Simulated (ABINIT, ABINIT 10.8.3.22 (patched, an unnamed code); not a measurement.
## MgS (F-43m): changed settings of a GW run in ABINIT

A base run on MgS (F-43m), then changed inputs.

Program: ABINIT 10.8.3.22 (patched build). Level of theory: LDA and many-body steps on it, plane waves. Results are calculated unless marked as measured.

Report form: the programs' logs are mostly left out.

## (1) Starting point

The structure is cubic, space group F-43m (No. 216). Conventional cell: a = 5.666 Å, b = 5.666 Å, c = 5.666 Å, α = 90.00°, β = 90.00°, γ = 90.00°. Mg has 4 S at 2.45 Å nearest. Nearest to S lie 4 Mg at 2.45 Å. Farther neighbours and most contacts between anions are not listed.

The cell and positions are those that the Materials Project relaxed with its own functionals (PBE, PBE+U or r2SCAN), kept fixed. This is not the form that MgS usually takes at ambient conditions.

## (2) Screening, 4×4×4 mesh, 38 bands, screening to 114.3 eV

This step: ABINIT 10.8.3.22 (patched build); RPA screening on LDA, plane waves, norm-conserving pseudopotentials.

The RPA dielectric matrix is built and inverted for each q.

run.abi

```
acell 3*1.0 Angstrom
rprim 
  -0.000000000000 2.833120046800 2.833120046800
  2.833120046800 -0.000000000000 2.833120046800
  2.833120046800 2.833120046800 -0.000000000000
ntypat 2
znucl 12 16
natom 2
typat 1 2
xred 
  0.000000000000 0.000000000000 0.000000000000
  0.750000000000 0.750000000000 0.750000000000
pp_dirpath "pseudos"
pseudos "Mg.upf, S.upf"
ecut 38
ngkpt 4 4 4
nshiftk 1
shiftk 0 0 0
kptopt 1
chksymbreak 0
istwfk *1
occopt 1
irdwfk 1
optdriver 3
nband 38
ecuteps 4.2
inclvkb 2
awtr 1
symchi 1
indata_prefix "in"
outdata_prefix "out"
tmpdata_prefix "tmp"
```

Command:

```sh
> abinit run.abi > log
```

It took 16 s on 1 MPI rank of Arm Neoverse V1, shared host; peak memory 0.18 GiB.

This step gave:

```
ε∞ with local fields, on this mesh, along the program's q direction : 4.366
the same without local fields                                       : 5.145
plasma frequency                                                    : 22.02 eV
plane waves in the screening matrix                                 : 137
```

Local fields lower ε∞ by 15 %. On a Γ-centred mesh this coarse the value itself is usually too large, while a short band sum pulls it down.

## (3) Base

The self-energy is evaluated for the states that the input lists, and the levels follow from it, in one-shot runs by the linearised quasiparticle equation.

This step: G0W0 on LDA, plane waves, norm-conserving pseudopotentials.

Edit run.abi of step 2 so:

```diff
@@ -23,8 +23,15 @@
 irdwfk 1
-optdriver 3
+optdriver 4
 nband 38
+gwcalctyp 0
+ecutsigx 38
+symsigma 1
+nkptgw 1
+kptgw 
+  0.0000000000 0.0000000000 0.0000000000
+bdgw 
+  6 12
 ecuteps 4.2
-inclvkb 2
-awtr 1
-symchi 1
+irdscr 1
+ppmodel 1
 indata_prefix "in"
```

Command:

```sh
> abinit run.abi > log
```

Run time: 4.7 s. Hardware: 1 MPI rank; peak memory 0.22 GiB.

This step gave:

| Property | Result |
| --- | --- |
| G0W0 gap on the points computed | 4.926 eV |
| starting gap on the mesh | 3.165 eV |
| k of the valence top | 0, 0, 0 |
| k of the conduction bottom | 0, 0, 0 |
| Z at the valence top | 0.78 |
| Z at the conduction bottom | 0.817 |
| least direct G0W0 gap on the computed points | 4.926 eV |

The gap on the mesh goes from 3.17 eV to 4.93 eV, a correction of +1.76 eV.

## (4) Exchange cutoff of one hartree

Edit run.abi of step 3 so:

```diff
@@ -26,3 +26,3 @@
 gwcalctyp 0
-ecutsigx 38
+ecutsigx 1
 symsigma 1
```

Command:

```sh
> abinit run.abi > log
```

Wall time 2.2 s (1 MPI rank); peak memory 0.17 GiB.

The run ended normally, though the input holds a fault or crude settings.

The fault put into this input: exchange cutoff of one hartree. It printed a gap of 4.28 eV, an artefact of the input.

## (5) The runs together

Times are wall times on 1 MPI rank of Arm Neoverse V1, shared host, good to a factor of about two. A run's time includes the screening step that it read.

```
 run   mesh  bands  screening cutoff (eV)  DFT gap (eV)  gap on the mesh (eV)  direct (eV)  ε∞ used  time
base  4×4×4     38                  114.3         3.165                 4.926        4.926     4.37  20 s
```

## (6) Outcome

```
base         : 4.926 eV
known limits : not at the basis limit; coarse k mesh
```

What this shows: Bands and cutoff are finite, so the gap is not at the basis limit. The miss can reach some tenths of an eV and take either sign; the mesh is an error of its own. In the G0W0 run levels were corrected at 1 k point alone, so a gap called «on the mesh» is the least over those, and an edge elsewhere would be missed. The 4×4×4 mesh is coarse for this cell, which bears on the long-range parts of exchange and screening.

[Paths, hosts, dates, memory and timing lines, banners, echoed tables and standing remarks are left out of the program output.]

[Logs are printed without paths, hosts, clocks, repeated set-up lines and the standing remarks that a program may print on its own settings, such as how far it seeks lower states.]

[Runs of the session that timed out or met a known fault of the program may be left out.]

[Hosts, paths, dates, database ids (printed as entryN), source tags and the programs' standing remarks are cut or masked in the printed files.]

[G0W0 gaps are taken among the corrected bands and points alone; a level outside them can change the order at an edge.]

[Where the unnamed code stands beside ABINIT at settings called matched, ABINIT's density can come from a denser mesh and the files from another edition; pairs whose starting gaps differed by over 0.03 eV were left out, so agreement reads better than it is.]
